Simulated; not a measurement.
## CrPbO4 (Crocoite): the dielectric response by several routes

Wanted: ε∞ of CrPbO4 (Crocoite) from perturbation theory, a sum over states and the RPA step of G0W0, with cost.

Main program and level: unnamed code; linear response on LDA, plane waves, PAW.

## (1) The structure

The structure is monoclinic, space group P2_1/c (No. 14). The conventional cell has a = 6.790 Å, b = 7.430 Å, c = 8.718 Å, α = 90.00°, β = 127.10°, γ = 90.00°. Nearest to Cr lie 4 O at 1.63 to 1.66 Å. Pb has 6 O at 2.46 to 2.73 Å nearest. O has 1 Cr at 1.66 Å and 2 Pb at 2.46 to 2.54 Å nearest. Nearest to O lie 1 Cr at 1.64 Å and 1 Pb at 2.47 Å. O has 1 Cr at 1.64 Å and 1 Pb at 2.53 Å nearest. Nearest to O lie 1 Cr at 1.63 Å and 2 Pb at 2.56 to 2.73 Å. Farther neighbours and most contacts between anions are not listed.

Geometry: measured cell, ions relaxed with LDA. The runs that relaxed it are not among those shown. Spin-orbit coupling is left out unless a step names it. The default PAW set here is soft_2. Its files were made with PBE.

## (2) Response to a homogeneous field

The response to a uniform field gives ε∞, a yardstick for the screening that GW builds on its mesh.

This step: dielectric response by perturbation theory, LDA, plane waves, PAW.

input.yaml

```yaml
crystal:
  lattice:
    - [6.79, 0.0, 0.0]
    - [0.0, 7.43, 0.0]
    - [-5.2586571924, 0.0, 6.9533725059]
  atoms:
    - { symbol: Cr, position: [0.6827455781, 0.1648256637, 0.7987421291] }
    - { symbol: Cr, position: [0.3172544219, 0.6648256637, 0.7012578709] }
    - { symbol: Cr, position: [0.3172544219, 0.8351743363, 0.2012578709] }
    - { symbol: Cr, position: [0.6827455781, 0.3351743363, 0.2987421291] }
    - { symbol: Pb, position: [0.1871410961, 0.1341125341, 0.7842370291] }
    - { symbol: Pb, position: [0.8128589039, 0.6341125341, 0.7157629709] }
    - { symbol: Pb, position: [0.8128589039, 0.8658874659, 0.2157629709] }
    - { symbol: Pb, position: [0.1871410961, 0.3658874659, 0.2842370291] }
    - { symbol: O, position: [0.6494316439, 0.0945511798, 0.9623487129] }
    - { symbol: O, position: [0.3505683561, 0.5945511798, 0.5376512871] }
    - { symbol: O, position: [0.3505683561, 0.9054488202, 0.0376512871] }
    - { symbol: O, position: [0.6494316439, 0.4054488202, 0.4623487129] }
    - { symbol: O, position: [0.8549356126, 0.3467126587, 0.8754310506] }
    - { symbol: O, position: [0.1450643874, 0.8467126587, 0.6245689494] }
    - { symbol: O, position: [0.1450643874, 0.6532873413, 0.1245689494] }
    - { symbol: O, position: [0.8549356126, 0.1532873413, 0.3754310506] }
    - { symbol: O, position: [0.1828208078, 0.5129152685, 0.7454805302] }
    - { symbol: O, position: [0.8171791922, 1.0129152685, 0.7545194698] }
    - { symbol: O, position: [0.8171791922, 0.4870847315, 0.2545194698] }
    - { symbol: O, position: [0.1828208078, -0.0129152685, 0.2454805302] }
    - { symbol: O, position: [0.4038137271, 0.2105375638, 0.6106746281] }
    - { symbol: O, position: [0.5961862729, 0.7105375638, 0.8893253719] }
    - { symbol: O, position: [0.5961862729, 0.7894624362, 0.3893253719] }
    - { symbol: O, position: [0.4038137271, 0.2894624362, 0.1106746281] }
kpoints:
  mp_grid: { grid: [4, 4, 4] }
hamiltonian:
  xc: lda
scf:
  occupations: { method: fixed }
dielectric: {}
```

Started as:

```console
dft run input.yaml --threads 24 --pin off --max-ram 82944MiB --backend cuda --events-out ev --progress --plain --runs-dir out --devices 1 --max-vram 78GiB
```

Numbers of over 12 decimals in the logs are rounded to 6 here.

What it wrote:

```text
GPUs: using 1 of 1 available (devices: 1).
Engine: dft, aarch64-unknown-linux-gnu
Pseudopotentials: kind: paw
Pseudopotential: Cr, paw, valence charge 14, recommended cutoff 420 eV (normal), Cr.paw
Pseudopotential: Pb, paw, valence charge 14, recommended cutoff 420 eV (normal), Pb.paw
Pseudopotential: O, paw, valence charge 6, recommended cutoff 420 eV (normal), O.paw
Functional definition: SPW92
  exchange = slater_x
  correlation = pw_c
concurrent solve slots: 18 of 24 are kept, ahead of what memory takes: no pass of the eigensolver takes more rounds on 18
[...]
Crystal: 24 atoms, lattice volume = 350.796 Å³
Basis set: ecut = 420 eV, 6843 PW (Γ), exchange–correlation on 96×100×120 points (8 copies of the dense FFT grid, shifted against one another)
Bands: 128, of which v1, the nominal top of the filled ones, is band 104 counted from 1 (103 counted from 0)
Symmetry: 4 space group operations
k-points: 36 of 64 (irreducible under 1 space group operation, time reversal used)
Non-local potential: Cr, projectors of the file, l = 0: 3, l = 1: 2, l = 2: 3, l = 3: 1
Non-local potential: Pb, projectors of the file, l = 0: 2, l = 1: 2, l = 2: 2, l = 3: 2
Non-local potential: O, projectors of the file, l = 0: 2, l = 1: 2, l = 2: 1
PAW form: soft (Blöchl's): semilocal exchange-correlation on the pseudo side does not see the compensation charge
PAW frozen core: Cr, regenerated for the run's functional, and the local potential with it (the file was generated under x = pbe(κ = 0.804, μ = 0.219515), c = pbe(β = 0.066725))
PAW frozen core: Pb, regenerated for the run's functional, and the local potential with it (the file was generated under x = pbe(κ = 0.804, μ = 0.219515), c = pbe(β = 0.066725))
PAW frozen core: O, regenerated for the run's functional, and the local potential with it (the file was generated under x = pbe(κ = 0.804, μ = 0.219515), c = pbe(β = 0.066725))
PAW one-centre angular grid: Cr, 590 points (default); XC on 64 Gauss nodes
PAW one-centre angular grid: Pb, 590 points (default); XC on 64 Gauss nodes
PAW one-centre angular grid: O, 110 points (default); XC on 64 Gauss nodes
Initial density: superposition of atomic densities (neutral atoms: chi_scale 0, normalization atom), corrected by the library's trained network
Initial wavefunctions: pseudopotential atomic-orbital guess
[...]
Functional: x = slater, c = lda
SCF iter   1: F=—  HF=-68584.932931 eV  |F-HF|=—  |Δ(HF+E_count)|=         —  Δρ=1.99e-2  dr2=1.39e0  ethr=1.77e-3  ⟨swp⟩=5.0  Hψ=17109  notcnv=0  defer=739
preconditioner: auto → Resta (q_TF=auto, 2.501 Å⁻¹)  ε∞=5.9  [insulator: Δε(μ)=1.606 eV  Ē_g=11.895 eV  n_scr=90 (ndim 8)  ℏωp=26.3 eV  f_vac=0.081  ε∞_Penn≈5.9]
SCF iter   2: F=—  HF=-68584.999857 eV  |F-HF|=—  |Δ(HF+E_count)|=   6.69e-2  Δρ=2.76e-2  dr2=2.78e0  ethr=6.68e-4  ⟨swp⟩=2.0  Hψ=7191  notcnv=0  defer=583
[...]
SCF iter  16: F=-68584.696322 eV  HF=-68584.696322 eV  |F-HF|=5.82e-11  |Δ(HF+E_count)|=  2.76e-10  Δρ=1.41e-7  dr2=9.31e-11  ethr=1.00e-12  ⟨swp⟩=8.3  Hψ=18205  notcnv=0
SCF 1 converged in 16 iterations: F = -68584.696322 eV  dr2 = 9.31e-11
  greatest PAW one-centre occupation: 1.001 electrons in one spin orbital (limit 2), on the Cr atom at site 3 (counted from 0), in its partial waves of l = 0
the response reads at least the filled bands of the reference SCF and the lowest empty band at each k-point, and that SCF's band table does not vouch for those bands. The notice of the band table in this run's record says why
[...]
NSCF: frozen V_eff on 1 k-points
[...]
NSCF: frozen V_eff on 1 k-points
[...]
DFPT response loops at Γ: preconditioner auto → Resta (q_TF=auto, 2.501 Å⁻¹)  ε∞=5.9 (no band partly filled); β = 1.00, the filter's whole step (`scf.mixing.beta` (0.50) is not read by the response loops at its default; to damp them type it under 1.00, their step now; it binds the ground state too); Broyden in place of MSR1
── the response to a field inside a basis, on 6×6×6 k-points: an SCF that follows is theirs, and a resumed run solves both again ──
[...]
Bands: 105, of which v1, the nominal top of the filled ones, is band 104 counted from 1 (103 counted from 0)
k-points: 54 of 216
[...]
SCF 1 converged in 7 iterations: F = -68584.288933 eV  dr2 = 4.10e-8
[...]
SCF converged after 16 iterations
[...]
k-point 35: bands = ["-66.0470", "-66.0470", "-66.0470", "-66.0470", "-37.9010", "-37.9010", "-37.9008", "-37.9008", "-37.8223", "-37.8223", "-37.8222", "-37.8222", "-37.8141", "-37.8141", "-37.8139", "-37.8139", "-11.4721", "-11.4721", "-11.3723", "-11.3723", "-11.0407", "-11.0407", "-10.9167", "-10.9167", "-10.8277", "-10.8277", "-10.8214", "-10.8214", "-10.7461", "-10.7461", "-10.7132", "-10.7132", "-9.3510", "- [...]
--- Dielectric response (ions clamped): 3 representative field directions + reference, inside a basis on a mesh of 216 k-points (Σ response iterations 27) ---
  ε∞ (high-frequency dielectric tensor):
        6.111090    -0.000000    -0.145131
       -0.000000     5.088162    -0.000000
       -0.145131    -0.000000     4.747099
  Born effective charges Z* (e; rows j = field, columns β = displacement):
    site 0:
         3.65311   -0.31328   -0.50626
         0.29968    3.29966   -0.00395
        -0.05248    0.07192    2.70068
    site 1:
         3.65311    0.31328   -0.50626
        -0.29968    3.29966    0.00395
        -0.05248   -0.07192    2.70068
    site 2:
         3.65311   -0.31328   -0.50626
         0.29968    3.29966   -0.00395
        -0.05248    0.07192    2.70068
    site 3:
         3.65311    0.31328   -0.50626
        -0.29968    3.29966    0.00395
        -0.05248   -0.07192    2.70068
    site 4:
         4.06792    0.75342    0.00908
        -0.05202    3.74244    0.04341
        -0.18303   -0.02679    3.64649
    site 5:
         4.06792   -0.75342    0.00908
         0.05202    3.74244   -0.04341
        -0.18303    0.02679    3.64649
    site 6:
         4.06792    0.75342    0.00908
        -0.05202    3.74244    0.04341
        -0.18303   -0.02679    3.64649
    site 7:
         4.06792   -0.75342    0.00908
         0.05202    3.74244   -0.04341
        -0.18303    0.02679    3.64649
    site 8:
        -2.47905   -0.92904    1.56304
        -0.70165   -1.25110    1.13245
         1.00903    0.90685   -2.09350
    site 9:
        -2.47905    0.92904    1.56304
         0.70165   -1.25110   -1.13245
         1.00903   -0.90685   -2.09350
    site 10:
        -2.47905   -0.92904    1.56304
        -0.70165   -1.25110    1.13245
         1.00903    0.90685   -2.09350
    site 11:
        -2.47905    0.92904    1.56304
         0.70165   -1.25110   -1.13245
         1.00903   -0.90685   -2.09350
    site 12:
        -0.98131   -1.28368   -0.35603
[...]
site 13:
[...]
site 14:
[...]
site 15:
[...]
site 16:
[...]
site 17:
[...]
site 18:
[...]
site 19:
[...]
site 20:
        -1.38179    0.30508   -1.06722
         0.17464   -0.67909    0.77391
        -0.70931    0.68235   -2.44268
    site 21:
        -1.38179   -0.30508   -1.06722
        -0.17464   -0.67909   -0.77391
        -0.70931   -0.68235   -2.44268
    site 22:
        -1.38179    0.30508   -1.06722
         0.17464   -0.67909    0.77391
        -0.70931    0.68235   -2.44268
    site 23:
        -1.38179   -0.30508   -1.06722
        -0.17464   -0.67909   -0.77391
        -0.70931   -0.68235   -2.44268
  Z* charge neutrality: 1.514e-2 e pre-enforcement
  solved inside a basis spanned on kpoints, on 6×6×6 k-points, taken by the longest dipole's decay: ε∞ is read to err by 3.0e-2, Z* by 9.0e-2 e (field_mesh: kpoints solves on kpoints); Z* is corrected for what the basis lacks
```

Wall time 27 s (1 × NVIDIA GB200 (shared by 2 runs) with 24 threads of Arm Neoverse V2, shared host); peak memory 9.6 GiB.

Reading the cycles: dr2 is the Hartree energy of the density residual (eV), the measure of convergence; HF is the Harris–Foulkes estimate of the energy, which meets the free energy F at convergence.

This step gave:

```yaml
stated_error_of_eps_infinity: 0.03
```

One over ε∞ averages 0.19, somewhat under the quarter of exact exchange in PBE0.

High-frequency dielectric tensor:

```
 6.11  0.00 -0.15
 0.00  5.09  0.00
-0.15  0.00  4.75
```

Born effective charge (e), principal values of the symmetric part by kind of site:

```tsv
atom	atoms with these values	low	middle	high	mean
Cr1	4	2.62	3.30	3.73	3.22
Pb5	4	3.50	3.66	4.30	3.82
O9	4	-4.16	-1.10	-0.57	-1.94
O13	4	-3.69	-1.28	-0.38	-1.78
O17	4	-3.85	-1.18	-0.41	-1.81
O21	4	-3.17	-0.92	-0.41	-1.50
```

In full for O17:

```
-2.88 -1.40  0.36
-1.11 -2.07  0.30
 0.19  0.44 -0.49
```

## (3) Independent-particle spectrum

The independent-particle spectrum shows where the oscillator strength lies, before excitons and local fields.

This step: independent-particle optics on LDA, plane waves, PAW.

Changes to input.yaml since step 2:

```diff
@@ -36,2 +36,4 @@
   occupations: { method: fixed }
-dielectric: {}
+  n_extra_bands: 240
+output:
+  optics: { e_range: [0, 25], de: 0.1, sigma: 0.2 }
```

What it wrote:

```text
[...]
GPUs: using 1 of 1 available (devices: 1).
[...]
Crystal: 24 atoms, lattice volume = 350.796 Å³
Basis set: ecut = 420 eV, 6843 PW (Γ)
Bands: 344, of which v1, the nominal top of the filled ones, is band 104 counted from 1 (103 counted from 0)
Symmetry: 4 space group operations
[...]
k-points: 30 of 64
[...]
SCF iter   1: F=—  HF=-68584.928996 eV  |F-HF|=—  |Δ(HF+E_count)|=         —  Δρ=1.99e-2  dr2=1.39e0  ethr=1.77e-3  ⟨swp⟩=4.0  Hψ=33918  notcnv=0  defer=6969
[...]
SCF iter   6: F=—  HF=-68584.697256 eV  |F-HF|=—  |Δ(HF+E_count)|=   3.58e-5  Δρ=2.84e-4  dr2=1.48e-4  ethr=1.71e-6  ⟨swp⟩=2.0  Hψ=4721  notcnv=0  defer=7069
[...]
SCF iter  14: F=—  HF=-68584.696317 eV  |F-HF|=—  |Δ(HF+E_count)|=  1.75e-10  Δρ=3.34e-7  dr2=4.23e-10  ethr=1.82e-12  ⟨swp⟩=2.0  Hψ=4052  notcnv=0  defer=6960
[...]
SCF iter  16: F=-68584.696317 eV  HF=-68584.696317 eV  |F-HF|=0.00e0  |Δ(HF+E_count)|=    0.00e0  Δρ=4.91e-8  dr2=7.58e-12  ethr=1.00e-12  ⟨swp⟩=15.6  Hψ=100195  notcnv=0
SCF 1 converged in 16 iterations: F = -68584.696317 eV  dr2 = 7.58e-12
[...]
SCF converged after 16 iterations
[...]
```

It took 16 s on 1 × NVIDIA GB200 (shared by 2 runs) with 24 threads; peak memory 9.3 GiB; 1.9 min of CPU time.

Numbers from this step:

```yaml
eps_infinity_without_local_fields_xx_yy_zz: 7.693, 6.484, 6.285
electrons_in_the_f_sum_xx_yy_zz: 150.9, 151.0, 150.8
bands_in_the_explicit_sum_the_static_value_is_completed_to_all_bands: 344
```

The sum gives ε∞ = 7.69, 6.48 and 6.29 without local fields.

The ε₂ has structure finer than the step of the table below, so its rows give means over 1 eV, whole bins alone (the curve runs from 0 to 25 eV). Peaks (eV: height): xx 3.4: 7.93, 6.2: 8.54; yy 3.2: 6.21, 5.3: 7.59; zz 6.7: 8.20.

Independent particles, no local fields, Gaussian width 0.2 eV. ε₂ against photon energy; means over each step:

```tsv
photon energy (eV)	xx	yy	zz
1	0.00307	2.4e-5	3.5e-5
2	2.67	0.472	0.401
3	6.40	5.04	4.29
4	5.23	4.45	4.68
5	7.11	6.52	5.45
6	7.93	7.02	6.59
7	6.00	6.39	7.51
8	4.24	4.16	4.35
9	2.44	2.20	2.10
10	1.27	1.22	1.46
11	0.859	1.26	1.21
12	0.869	0.881	1.01
13	1.33	1.34	1.24
14	1.39	1.55	1.57
15	1.33	1.24	1.22
16	1.18	1.23	1.24
17	1.07	1.21	1.21
18	0.921	1.00	0.947
19	1.09	1.16	1.08
20	0.820	0.869	0.782
21	1.10	1.08	1.04
22	1.03	0.925	0.897
23	0.515	0.528	0.553
24	0.470	0.443	0.518
```

The loss function has structure finer than the step of the table below, so its rows give means over 0.5 eV, whole bins alone (the curve runs from 0 to 25 eV). Peaks (eV: height): xx 11.40: 1.20, 17.60: 0.794, 19.40: 0.946, 22.60: 1.72; yy 11.50: 0.958, 17.70: 0.770, 19.40: 0.955, 22.60: 1.46; zz 11.50: 0.864, 17.70: 0.829, 19.30: 1.12, 22.40: 1.39.

Independent particles, no local fields, Gaussian width 0.2 eV. Table of loss function by photon energy; means over each step:

```tsv
photon energy (eV)	xx	yy	zz
1.0	0	0	0
1.5	0.00223	6.7e-5	6.7e-5
2.0	0.0256	0.00344	0.00285
2.5	0.0406	0.0204	0.0213
3.0	0.0571	0.0549	0.0556
3.5	0.0939	0.0911	0.0765
4.0	0.104	0.0801	0.0842
4.5	0.0819	0.0789	0.0916
5.0	0.0845	0.0864	0.0885
5.5	0.110	0.113	0.108
6.0	0.113	0.121	0.112
6.5	0.133	0.137	0.111
7.0	0.169	0.161	0.130
7.5	0.184	0.165	0.155
8.0	0.200	0.206	0.197
8.5	0.262	0.286	0.256
9.0	0.320	0.354	0.365
9.5	0.378	0.539	0.557
10.0	0.580	0.812	0.668
10.5	0.968	0.756	0.747
11.0	1.11	0.746	0.810
11.5	1.07	0.914	0.851
12.0	0.589	0.704	0.688
12.5	0.519	0.471	0.569
13.0	0.486	0.412	0.469
13.5	0.550	0.468	0.431
14.0	0.544	0.502	0.547
14.5	0.587	0.630	0.673
15.0	0.615	0.623	0.609
15.5	0.648	0.585	0.603
16.0	0.714	0.636	0.624
16.5	0.715	0.629	0.647
17.0	0.725	0.620	0.641
17.5	0.778	0.734	0.785
18.0	0.703	0.705	0.744
18.5	0.580	0.571	0.584
19.0	0.745	0.718	0.799
19.5	0.890	0.900	0.977
20.0	0.701	0.720	0.660
20.5	0.633	0.677	0.651
21.0	0.610	0.662	0.647
21.5	0.750	0.816	0.792
22.0	0.848	0.963	0.950
22.5	1.47	1.38	1.29
23.0	1.33	1.28	1.04
23.5	1.12	1.09	0.939
24.0	0.991	0.878	0.882
24.5	0.901	0.783	0.813
```

Independent particles, no local fields, Gaussian width 0.2 eV. The ε₁ by photon energy:

```tsv
photon energy (eV)	xx	yy	zz
0	7.64	6.43	6.23
1	8.19	6.72	6.50
2	10.5	8.32	7.92
3	8.37	8.52	7.87
4	4.80	5.90	5.83
5	5.80	5.93	5.82
6	2.56	2.92	4.03
7	-0.789	0.174	0.248
8	-1.79	-1.89	-1.83
9	-1.22	-1.11	-1.29
10	-0.767	-0.0962	-0.220
11	0.0704	0.175	0.130
12	0.895	0.691	0.688
13	1.01	1.22	1.09
14	0.812	0.802	0.615
15	0.647	0.697	0.735
16	0.519	0.652	0.658
17	0.594	0.702	0.661
18	0.686	0.657	0.625
19	0.445	0.437	0.293
20	0.722	0.692	0.780
21	0.778	0.687	0.745
22	0.294	0.251	0.321
23	0.368	0.371	0.48
24	0.507	0.554	0.564
25	0.584	0.652	0.652
```

## (4) RPA screening from the G0W0 run

G0W0 replaces the xc potential by the self-energy, built once from these orbitals. Only a window of levels is corrected, while the sums run over the empty bands that the input names.

This step: G0W0 on LDA, plane waves, PAW.

Changes to input.yaml since step 3:

```diff
@@ -31,3 +31,3 @@
 kpoints:
-  mp_grid: { grid: [4, 4, 4] }
+  mp_grid: { grid: [2, 2, 2] }
 hamiltonian:
@@ -36,4 +36,7 @@
   occupations: { method: fixed }
-  n_extra_bands: 240
-output:
-  optics: { e_range: [0, 25], de: 0.1, sigma: 0.2 }
+gw:
+  n_empty_bands: 918
+  ecut_chi: 110.0
+  qp_bands: [v4, c4]
+  qp_kpoints: band_edges
+  screening: { model: contour_deformation }
```

What it wrote:

```text
GPUs: using 1 of 1 available (devices: 1).
[...]
Crystal: 24 atoms, lattice volume = 350.796 Å³
Basis set: ecut = 420 eV, 6843 PW (Γ)
Bands: 128, of which v1, the nominal top of the filled ones, is band 104 counted from 1 (103 counted from 0)
Symmetry: 4 space group operations
[...]
k-points: 8
[...]
7   103      5.4068   -23.8447     2.9307   -20.8023  0.7295     5.2948     5.2951  root
     7   104      5.4068   -23.8447     2.9307   -20.8023  0.7295     5.2948     5.2951  root
     7   105      7.7146   -18.3605    -5.2939   -25.2418  0.7076     9.4050     9.3021  root ?
     7   106      7.7146   -18.3605    -5.2939   -25.2418  0.7076     9.4050     9.3021  root ?
     7   107      7.7648   -18.3111    -5.2203   -25.1081  0.7077     9.4425     9.3415  root ?
     7   108      7.7648   -18.3111    -5.2203   -25.1081  0.7077     9.4425     9.3415  root ?
[key lines of the parts left out:]
SCF converged after 12 iterations
```

Elapsed: 16 s, on 1 × NVIDIA GB200 (shared by 2 runs) with 24 threads; peak memory 3.5 GiB; 50 s of CPU time.

Numbers from this step:

* bands summed: 1022
* RPA ε∞ on this mesh (eigenvalues): 4.630, 4.956, 6.658
* plane waves in the screening matrix: 921
* G0W0 gap on the mesh: 3.471 eV
* k of the valence top: -0.5, 0, -0.5
* k of the conduction bottom: -0.5, 0, 0
* starting gap on the mesh: 1.794 eV
* least direct G0W0 gap on the computed points: 3.550 eV

The gap on the mesh goes from 1.79 eV to 3.47 eV, a correction of +1.68 eV. Between the two edge states, bare exchange in place of the xc potential would open the gap by 9.71 eV, and correlation takes back 8.03 eV.

Mean over the mesh in bins of 0.25 1/Å. Table of static inverse dielectric function, diagonal by length of q+G:

```tsv
length of q+G (Å⁻¹)	static inverse dielectric function, diagonal
0.53	0.264
0.74	0.302
1.01	0.375
1.26	0.444
1.50	0.508
1.76	0.579
1.99	0.635
2.25	0.693
2.51	0.738
2.75	0.776
3.00	0.808
3.25	0.835
3.50	0.857
3.75	0.877
4.01	0.894
4.25	0.909
4.49	0.922
4.75	0.933
5.01	0.944
5.26	0.952
```

## (5) The values together

Times are wall times on 1 × NVIDIA GB200 (shared by 2 runs) with 24 threads of Arm Neoverse V2, shared host, good to a factor of about two.

```tsv
method	mesh	ε∞, low	middle	high	mean	time
perturbation theory (local fields and xc kernel)	4×4×4 (response on 216 points)	4.73	5.09	6.13	5.32	27 s
sum over states (no local fields)	4×4×4	6.29	6.48	7.69	6.82	16 s
RPA with local fields, on the GW mesh	2×2×2	4.63	4.96	6.66	5.41	16 s
```

## (6) Results

| Item | Value |
| --- | --- |
| perturbation theory (local fields and xc kernel) | 4.73, 5.09, 6.13 |
| sum over states (no local fields) | 6.29, 6.48, 7.69 |
| RPA with local fields, on the GW mesh | 4.63, 4.96, 6.66 |

**Reading.** Mean Born effective charge: Cr1 3.22, Pb5 3.82, O9 -1.94, O13 -1.78, O17 -1.81, O21 -1.50 e. The most distinct maxima of the ε₂ (xx) lie at 3.4 and 6.2 eV, the highest at 6.2 eV. The most distinct maxima of the loss function (xx) lie at 11.4, 17.6, 19.4 and 22.6 eV, the highest at 22.6 eV. The sum without local fields gives 6.82 in the mean against 5.32 by perturbation theory; local fields lower ε∞ and the xc kernel gives part of it back, though the sum also carries the error of its own mesh. The RPA values on the 2×2×2 mesh average 1.02 times those of perturbation theory (means 5.41 and 5.32, which can hide unlike anisotropies). Without the xc kernel RPA should lie a little lower; it lies higher here. Perturbation theory sums its response on a denser mesh of its own, so the coarser sum of the GW run is the likely cause. Ions are clamped, so the lattice part of the static constant is not in these numbers.

[Paths, hosts, dates, memory and timing lines, banners, echoed tables and standing remarks are left out of the program output.]

[Logs are printed without paths, hosts, clocks, repeated set-up lines and the standing remarks that a program may print on its own settings, such as how far it seeks lower states.]

[Runs of the session that timed out or met a known fault of the program may be left out.]

[Cells called generated may have been cut or substituted from an entry of the Crystallography Open Database or the Materials Project.]

[Hosts, paths, dates, database ids (printed as entryN), source tags and the programs' standing remarks are cut or masked in the printed files.]
